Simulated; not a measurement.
# Charge state +2 of Mo_Al in Al2O3 (R-3c), part 2 of 2

One charge state (+2) of a substitutional impurity in Al2O3 (R-3c), run in a cell of 80 host atoms with 1 Al taken out and 1 Mo put in.

Plane-wave PAW DFT, PBEsol; relaxation and single points of a defect supercell at fixed charge in a uniform background.

So far: The structure; Relaxation, PBEsol.

## (3) Single point on the relaxed structure

Level of this step: plane-wave PAW DFT, PBEsol; single point of a charged defect supercell on the structure relaxed with PBEsol; PAW set soft_1.

The relaxed structure is kept and the sampling changed to a 2×2×2 shifted mesh. This run also reports how far each state near the gap is spread, and the spin density at the nuclei.

The sampling is now a 2×2×2 shifted mesh.

qp2_M1.point/input.yaml reads:

```yaml
crystal:
  checkpoint: "../qp2_M1.relax.run"
  host: checkpoint
total_charge: 2
basis:
  ecutwfc: 420
  xc_grid: 2
hamiltonian:
  xc: pbesol
  pseudopotentials: { kind: paw, paw: { folder: soft_1 }, xc_functional: pbe }
kpoints:
  mp_grid: { grid: [2, 2, 2], shift: [0.5, 0.5, 0.5] }
magnetization:
  spin_polarized: true
  initial_magnetization: 1
  spin_locking: { lock_magnetization: hard }
scf:
  occupations: { method: fermi_dirac, width: 0.01 }
  max_iter: 80
output:
  forces: true
  eigenvalues: true
  charged_corrections:
    epsilon: [3.29, 3.29, 3.26]
    static_epsilon: [9.66, 9.66, 11.75]
    defect_position: [0.426023, 0.426023, 0.426023]
  eigenstates: { localisation: true }
  populations: true
  efg: {}
  band_densities: [{ bands: [v1, v1] }, { bands: [c1, c1] }]
  write_density: true
  write_potential: true
  volumetric_format: npy
checkpoint:
  read: "../qp2_M1.relax.run"
  write: "../qp2_M1.point.run"
  compress: false
  write_wavefunctions: false
  write_every: 100000
```

Command:

```sh
$ dft run input.yaml --threads 4 --pin off --max-ram 15073MiB --backend cpu --events-out ev --progress --plain --runs-dir out
```

Numbers of over 12 decimals in the logs are rounded to 6 here.

The log of the run:

```text
[...]
crystal.checkpoint: the structure is that of <dir>, a `relax` run, at its step 11: its result, under pbesol at a charge of 2 e; 80 atoms read, 1 with a starting moment; crystal.structure_sha256 for this input is
Mo: output.efg is read without spin–orbit coupling, which moves field gradients at and beside such atoms by some per cent and up to a factor of two; PAW files take it under magnetization.noncollinear and magnetization.spin_orbit
[...]
Crystal: 80 atoms, lattice volume = 684.717 Å³
Basis set: ecut = 420 eV, 13355 PW (Γ), exchange–correlation on 144×144×144 points (8 copies of the dense FFT grid, shifted against one another)
Bands: 277, of which v1, the nominal top of the filled ones, is band 197 counted from 1 (196 counted from 0)
Symmetry: 1 space group operations
[...]
k-points: 4 of 8 (time reversal used)
[...]
Starting moments: Σ|m| = 1 μB on 1 of 80 sites; this step starts from the density that it was given
[...]
SCF iter   8: F=-48219.207778 eV  HF=-48219.207778 eV  |F-HF|=4.61e-9  |Δ(HF+E_count)|=   2.36e-9  Δρ=8.29e-7 (↑8.29e-7 ↓5.06e-7)  dr2=7.84e-9  dr2_m=7.32e-10  M=1.000 μB ∫|m|=1.112 μB  ethr=5.10e-12  ⟨swp⟩=6.9  Hψ=9737  notcnv=0
SCF 1 converged in 8 iterations: F = -48219.207778 eV  dr2 = 7.84e-9
[...]
SCF converged after 8 iterations
Stability checked in part: among states of this total moment the steps that led to this state did not find it unstable. No probe was made; neither looks for a lower state of another moment (fixed_total_moment; see scf.lower_state_search)
Magnetization: 1.0000 μB (197.0000 up, 196.0000 down)
Absolute magnetization: 1.1168 μB (∫|ρ↑−ρ↓|, with the PAW one-centre terms)
[...]
Per-site moments (μB) at R_I (Å): [(0.000178059, 0.748055), (0.443083, 0.754569), (3.114109658003147e-5, 0.766681), [... 77 left out ...]
Free energy (F): -48219.207778 eV
[...]
Internal energy: -48219.207768 eV  (E = F + TS)
E sigma→0 (E₀):  -48219.207773 eV
Entropy (-TS):   -0.000010 eV (-0.000 meV/atom)
Fermi energy:    9.952320 (↑ 9.952320, ↓ 9.079837) eV
[...]
--- Forces (eV/Å), atoms counted from 1 ---
  atom   1  Al    -0.00542221    -0.00109446     0.00902690
  atom   2  Mo     0.02895260    -0.02188031    -0.03544918
  [... 15 atoms left out ...]
  atom  18  O     -0.00044616     0.01076700    -0.00336950
  [... 1 atom left out ...]
  atom  20  O      0.00295136     0.01574091     0.02096970
  [... 4 atoms left out ...]
  atom  25  O      0.01072319     0.00537362     0.00278883
  atom  26  O     -0.01220910     0.02049058     0.02521696
  [... 6 atoms left out ...]
  atom  33  Al     0.00271296    -0.00136986     0.00661155
  [... 13 atoms left out ...]
  atom  47  O     -0.00407103    -0.01625525    -0.00221446
  [... 1 atom left out ...]
  atom  49  O     -0.00698339    -0.00677572     0.00512601
  [... 3 atoms left out ...]
  atom  53  Al    -0.01348304     0.00244142     0.01465432
  [... 27 atoms left out ...]
  max |Σ_I F_I| component: 7.33e-6 eV/Å
--- PAW observables at the nuclei: V_zz in 10²¹ V/m², potentials from the cell's mean, atoms counted from 1 ---
  atom   1  Al V_zz =    +2.205149   η = 0.0373   by run symmetry: allowed
            electrostatic potential = -1231.558731 V   contact ρ = 10082.104241 e/Å³   contact ρ_s (e/Å³): all electrons +0.004277, valence +0.004747
  atom   2  Mo V_zz =   +14.436668   η = 0.2530   by run symmetry: allowed
[...]
atom  18  O  V_zz =    -4.154674   η = 0.1970   by run symmetry: allowed
[...]
atom  20  O  V_zz =    +3.101403   η = 0.7771   by run symmetry: allowed
[...]
atom  25  O  V_zz =    -3.962403   η = 0.6097   by run symmetry: allowed
[...]
atom  26  O  V_zz =    -3.189627   η = 0.6710   by run symmetry: allowed
[...]
atom  33  Al V_zz =    -0.922830   η = 0.4180   by run symmetry: allowed
[...]
atom  47  O  V_zz =    -4.833892   η = 0.0430   by run symmetry: allowed
[...]
atom  49  O  V_zz =    -4.667447   η = 0.8675   by run symmetry: allowed
[...]
atom  53  Al V_zz =    -1.027758   η = 0.2141   by run symmetry: allowed
[...]
F Makov-Payne    = n/a  (the rows are of the electrons' constant alone; dft place-levels tells what screens the charge)
[...]
--- Band table (eV; the first three rows and the last of 8) ---
[...]
[... further k-points left out ...]
--- Löwdin populations: 80 sites ---
  site symbol       q [e]    m [muB]
     0     Al      1.7311     0.0031
     1     Mo     12.3520     0.8230
  [... 15 atoms left out ...]
    17      O      6.6742    -0.0080
  [... 1 atom left out ...]
    19      O      6.6164     0.0417
  [... 4 atoms left out ...]
    24      O      6.6670     0.0153
    25      O      6.5441    -0.0163
  [... 6 atoms left out ...]
    32     Al      1.7474     0.0079
  [... 13 atoms left out ...]
    46      O      6.6856     0.0325
  [... 1 atom left out ...]
    48      O      6.6393     0.0577
  [... 3 atoms left out ...]
    52     Al      1.7420     0.0004
  [... 27 atoms left out ...]
  spilling = 0.007563 (of n_electrons = 393.000000)
--- Band densities, each state counted as filled ---
  window                                       electrons  max residual (eV)  cut levels
  bands: [v1, v1]                    1.000000 + 1.000000             1.1e-4           0
  bands: [c1, c1]                    1.000000 + 1.000000             1.8e-4           0
```

Wall time 2.4 min (4 threads of Arm Neoverse V2, shared host); peak memory 4 GiB.

In the SCF lines HF is the Harris–Foulkes energy and dr2 the Hartree energy of the density residual, in eV; the loop may stop once dr2 is under the threshold and the program's other checks hold. Hψ counts applications of the Hamiltonian.

Under PBEsol at a 2×2×2 shifted mesh the largest force component on this structure is 0.04 eV/Å.

From eigenstates.tsv, first k-point; energies on the run's zero. The participation number counts the atoms that a state is spread over, of 80; bands count from 0.

| spin | band | energy (eV) | occupation | participation | largest share on | share |
| --- | --- | --- | --- | --- | --- | --- |
| down | 190 | 7.563 | 1.00 | 30.7 | O30 | 0.08 |
| down | 191 | 7.586 | 1.00 | 34.5 | O70 | 0.07 |
| down | 192 | 7.600 | 1.00 | 30.8 | O15 | 0.07 |
| down | 193 | 7.633 | 1.00 | 27.8 | O46 | 0.07 |
| down | 194 | 7.758 | 1.00 | 42.7 | O59 | 0.04 |
| down | 195 | 7.781 | 1.00 | 44.6 | O55 | 0.04 |
| down | 196 | 10.389 | 0.00 | 2.6 | Mo2 | 0.61 |
| down | 197 | 10.517 | 0.00 | 2.6 | Mo2 | 0.61 |
| down | 198 | 10.914 | 0.00 | 2.4 | Mo2 | 0.64 |
| down | 199 | 14.200 | 0.00 | 78.4 | O47 | 0.02 |
| down | 200 | 14.484 | 0.00 | 3.1 | Mo2 | 0.54 |
| up | 191 | 7.585 | 1.00 | 34.9 | O70 | 0.07 |
| up | 192 | 7.597 | 1.00 | 31.0 | O15 | 0.07 |
| up | 193 | 7.633 | 1.00 | 27.6 | O46 | 0.07 |
| up | 194 | 7.755 | 1.00 | 42.3 | O59 | 0.04 |
| up | 195 | 7.779 | 1.00 | 44.3 | O55 | 0.04 |
| up | 196 | 9.848 | 1.00 | 2.6 | Mo2 | 0.60 |
| up | 197 | 10.051 | 0.00 | 2.7 | Mo2 | 0.59 |
| up | 198 | 10.187 | 0.00 | 2.7 | Mo2 | 0.59 |
| up | 199 | 14.178 | 0.00 | 66.0 | Mo2 | 0.05 |
| up | 200 | 14.258 | 0.00 | 3.3 | Mo2 | 0.53 |
| up | 201 | 14.371 | 0.00 | 3.8 | Mo2 | 0.49 |

Under PBEsol at the first k-point of a 2×2×2 shifted mesh, the highest filled state is spin up, spread over 3 of 80 atoms, and the lowest empty one, 0.20 eV above it, is spin up, spread over 3 of 80 atoms.

Valence electrons by atom (Löwdin), nearest atoms first, with the excess over far atoms of the same element, which can also hold differences between inequivalent host sites (the log counts sites from 0):

| atom | distance from the centre (Å) | electrons | excess |
| --- | --- | --- | --- |
| Mo2 | 0.04 | 12.352 | - |
| O26 | 1.86 | 6.544 | -0.222 |
| O20 | 1.90 | 6.616 | -0.150 |
| O49 | 1.90 | 6.639 | -0.127 |
| O18 | 1.99 | 6.674 | -0.092 |
| O25 | 2.03 | 6.667 | -0.099 |
| O47 | 2.05 | 6.686 | -0.081 |
| Al1 | 2.79 | 1.731 | 0.003 |

The largest moments in the atoms' spheres: Mo2 0.44, O49 0.05, O20 0.04, O47 0.03, O26 -0.01, O25 0.01 μB.

Isotropic hyperfine couplings from the contact spin densities (Fermi contact term with core polarisation, no dipolar part), the largest:

| atom | isotope | distance from the centre (Å) | contact spin density (e/Å³) | A (MHz) |
| --- | --- | --- | --- | --- |
| Mo2 | 95Mo | 0.04 | -1.71 | 74.4 |
| Al33 | 27Al | 2.90 | 0.148 | 25.6 |
| Al11 | 27Al | 3.28 | 0.117 | 20.2 |
| Al54 | 27Al | 3.55 | 0.0970 | 16.8 |
| Al44 | 27Al | 3.56 | 0.0643 | 11.1 |
| Al41 | 27Al | 3.29 | 0.0405 | 7.0 |
| O10 | 17O | 3.89 | 0.0408 | -3.7 |
| Al24 | 27Al | 3.56 | 0.0162 | 2.8 |
| O47 | 17O | 2.05 | 0.0310 | -2.8 |
| O26 | 17O | 1.86 | -0.0236 | 2.1 |

Spin density in the ac plane at fractional y = 0.426, through the centre, with atoms of Mo and O and Al within 0.45 Å of it.

Ten even steps from '0' (-0.01 e/Å³) to '9' (0.34 e/Å³), each cell a mean:
```
00000000000000000000000000000
00000000000000000000000000000
00000000000000000000000000000
00000000000000000000000000000
00000000000000000000000000000
00000000000000000000000000000
00000000100000000000000000000
00000000110000000000000000000
00000000010000000000000000000
00000000000000000000000000000
00000000000110000000000000000
00000000122374100000000000000
00000000026599200000000000000
00000000001576200000000000000
00000000001796730000000000000
00000000000374352000000000000
00000000000011011000000000000
00000000000000000000000000000
00000000000000100000000000000
00000000000000100000000000000
00000000000000000000000000000
00000000000000000000000000000
00000000000000000000000000000
00000000000000000000000000000
```
Columns run along a (10.3 Å), rows up along c (10.3 Å). Atoms in or near the plane, at fractional coordinates: Mo at (0.42, 0.42), O at (0.03, 0.22), O at (0.28, 0.12), Al at (0.43, 0.92), O at (0.03, 0.72), O at (0.27, 0.63), Al at (0.93, 0.43), O at (0.53, 0.21), O at (0.77, 0.12), Al at (0.93, 0.93), O at (0.53, 0.72), O at (0.78, 0.62).

Valence density in the ac plane at fractional y = 0.426, through the centre, with atoms of Mo and O and Al within 0.45 Å of it. It is the smooth field of the valence electrons, not physical close to the nuclei.

Ten steps, logarithmic in the rise over the least value, from '_' (0.0 e/Å³) to '@' (7.0 e/Å³), each cell a mean:
```
::........--------::....__..::........::------::::..__....
::::::....--==++==--::______..::::....::--======--..____..
..::::....::--++++==--::____..::::::....--==++==--::..____
::..........::--====--::::::::..........::--====----::::::
--::..__....::::::--::----====--..........::::----::--====
**==::....::------::::--==****++--......::----::::::--++**
%%##++::..--++****==::::==**%%%%**--..::==++++++--::--++##
%%%%**==::--**%%%%##==::::++##%%##++::::==**%%##++--::--**
++**++==::::==##@@%%**--..::==****++--::--++%%%%##++::..--
::------::..::==####**==::....::----::....--**####++--..__
____..........::==++++++--..____............--==++++--..__
________..::::::--++####**==::______....::::::::----::::..
::........--------++%%@@@@%%++::......::------::::..__....
::::::....--==++====##@@@@@@##==::::..::--======::..____..
..::::....::--======++%%@@@@%%**--::....--==++==--::..____
::..........::--==----==##%%##**--::....::--====--::::::::
--::........::::::::::--==++++==::........::::--::::--====
**==::....::------::::--==****++--......::----::::::==++**
%%##++::..--==++++==::::==**%%##**--..::==++++==--::--++##
%%%%**==::--++##%%**==::--++##%%##++::::==**%%##++--::--**
++**++==::::==##%%%%**--..::++****++--::--**%%%%##==::..--
::------::..::==**##**==::....--==--::..::--**####++--..__
____..........::--++++==::..____............--==++==--..__
________..::::::::::----::....______....::::::::----::::..
```
Columns run along a (10.3 Å), rows up along c (10.3 Å). Atoms in or near the plane, at fractional coordinates: Mo at (0.42, 0.42), O at (0.03, 0.22), O at (0.28, 0.12), Al at (0.43, 0.92), O at (0.03, 0.72), O at (0.27, 0.63), Al at (0.93, 0.43), O at (0.53, 0.21), O at (0.77, 0.12), Al at (0.93, 0.93), O at (0.53, 0.72), O at (0.78, 0.62).

Electrostatic potential energy in the ac plane at fractional y = 0.426, through the centre, with atoms of Mo and O and Al within 0.45 Å of it. With pseudopotentials it is smooth inside the atoms' cores, unlike the true potential.

Ten even steps from '_' (-27 eV) to '@' (14 eV), each cell a mean:
```
%%@@@@@@@@@@@@@@%%**++####++##@@@@@@@@@@@@@@@@%%++**%%**++
++%%@@@@@@@@@@%%%%##++##@@@@++##@@@@@@@@@@%%%%%%****@@@@##
++##@@@@@@@@%%%%%%%%##++##@@**++%%@@@@@@%%%%##%%%%****%%##
++##%%@@@@%%##****##%%##**++++++%%@@@@@@%%##**##%%%%**++++
##%%@@@@@@@@##**++**%%%%%%######%%@@@@@@%%**++++##%%%%%%##
++%%@@@@@@@@%%##****##%%%%++==##@@@@@@@@@@##**++**%%%%##==
__--%%@@@@@@##++**####%%%%==__..**@@@@@@@@%%****##%%%%##::
....++%%@@@@**..__--%%@@@@%%--__--%%@@@@@@++..::##%%@@@@**
%%**##%%%%@@%%--____++@@@@@@@@****%%%%%%@@##..__::%%@@@@@@
@@@@@@%%%%@@@@%%==::==%%@@@@@@@@@@@@%%%%@@@@**--::##@@@@@@
@@@@@@@@@@@@@@%%%%**++**%%@@@@@@@@@@@@@@@@@@@@%%**##%%@@@@
@@@@@@@@@@@@@@%%##==....::**%%@@@@@@@@@@@@@@@@##++++++**%%
%%@@@@@@@@@@@@%%##--________==%%@@@@@@@@@@@@@@%%++**%%**++
**%%@@@@@@@@%%%%%%**__________++%%@@@@@@@@%%%%%%****@@@@##
++##@@@@@@@@%%%%%%##==________::##@@@@@@%%%%%%%%%%****%%##
++##%%@@@@%%######%%%%++::____::**%%@@@@%%##**##%%%%**++++
##%%@@@@@@%%##**++##%%%%##**++**##%%@@@@%%**++++**%%%%%%##
++%%@@@@@@@@%%**++++##%%%%**++##%%@@@@@@@@%%**++++##%%##==
__--%%@@@@@@%%##****##%%%%==__..**@@@@@@@@##******##%%##..
....++%%@@@@##::..==%%@@@@##::__::##@@@@@@==..::##%%@@@@**
##++##%%%%@@%%==____++@@@@@@%%++++##%%%%@@##..__::%%@@@@@@
@@@@@@%%%%%%@@%%++::==%%@@@@@@@@@@%%%%%%@@@@**----##@@@@@@
@@@@@@@@@@@@@@@@%%####%%%%@@@@@@@@@@@@%%@@@@@@%%####%%@@@@
@@@@@@@@@@@@@@@@%%**++++**##@@@@@@@@@@@@@@@@%%##++++++**%%
```
Columns run along a (10.3 Å; values clipped at the 3rd and 97th percentile), rows up along c (10.3 Å). Atoms in or near the plane, at fractional coordinates: Mo at (0.42, 0.42), O at (0.03, 0.22), O at (0.28, 0.12), Al at (0.43, 0.92), O at (0.03, 0.72), O at (0.27, 0.63), Al at (0.93, 0.43), O at (0.53, 0.21), O at (0.77, 0.12), Al at (0.93, 0.93), O at (0.53, 0.72), O at (0.78, 0.62).

From the caveats of place-levels on the PBEsol run of this state at a 2×2×2 shifted mesh, each cut to its opening words:

- charge +2 (1 μB): it parts from the run that its charge is read beside by 2 carriers, of which the mean alone is read, by its potential at epsilon [3.29, 3.29, 3.26], taken for [...]

## (4) Results

| Quantity | Value |
| --- | --- |
| charge | +2 |
| total moment | 1.00 μB, locked in the input |
| energy gained in the first finished relaxation of this state as set up | 3.51 eV, from the randomly displaced start |
| largest displacement from the ideal sites | 0.13 Å |
| neighbours of Mo2 | O 1.83, O 1.91, O 1.93, O 2.00, O 2.01, O 2.03 Å |
| correction by place-levels, image charge and alignment (PBEsol) | 1.52 eV |
| move of Mo2 off its site | 0.04 Å |
| highest filled state at the first k-point | spin up, spread over 3 of 80 atoms |
| lowest empty state at the first k-point | 0.20 eV above it, spin up, spread over 3 of 80 atoms |
| largest contact hyperfine coupling | 74 MHz (95Mo, Mo2) |

**Reading.** At charge +2 the cell relaxes by 3.51 eV from its start (a figure that depends in part on that start) in its first finished relaxation; after the last one (PBEsol) atoms stand up to 0.13 Å from the ideal sites; at the first k-point the highest filled state is spread over 3 of 80 atoms and the lowest empty one lies 0.20 eV above it. place-levels (PBEsol) holds charge +2 at 1 μB, and puts (+2/+1) at 1.66 eV above the valence top, with a gap of 6.04 eV. The energy fell by 3.506 eV from the randomly displaced start; against the sites as typed, Al1 ends farthest off, by 0.13 Å, once the mean shift is taken out. Against a neutral run at the same places, place-levels reads the difference in charge as narrow (1.09 Å where it is widest against the cell, wide from 1.36 Å); the carrier so read can be that of either run. Keep in mind: PBEsol makes the gap too small and tends to spread out bound carriers.

[Logs are printed without paths, hosts, clocks, repeated set-up lines and the standing remarks that a program may print on its own settings, such as how far it seeks lower states.]

[Hosts, paths, dates, database ids (printed as entryN), source tags and the programs' standing remarks are cut or masked in the printed files.]

[A defect's name tells the site on which it was built; relaxed atoms can leave that site.]

[For some hosts the program warned that the k-mesh of the response run may be too coarse for force constants and the static dielectric constant; such warnings are not shown here.]
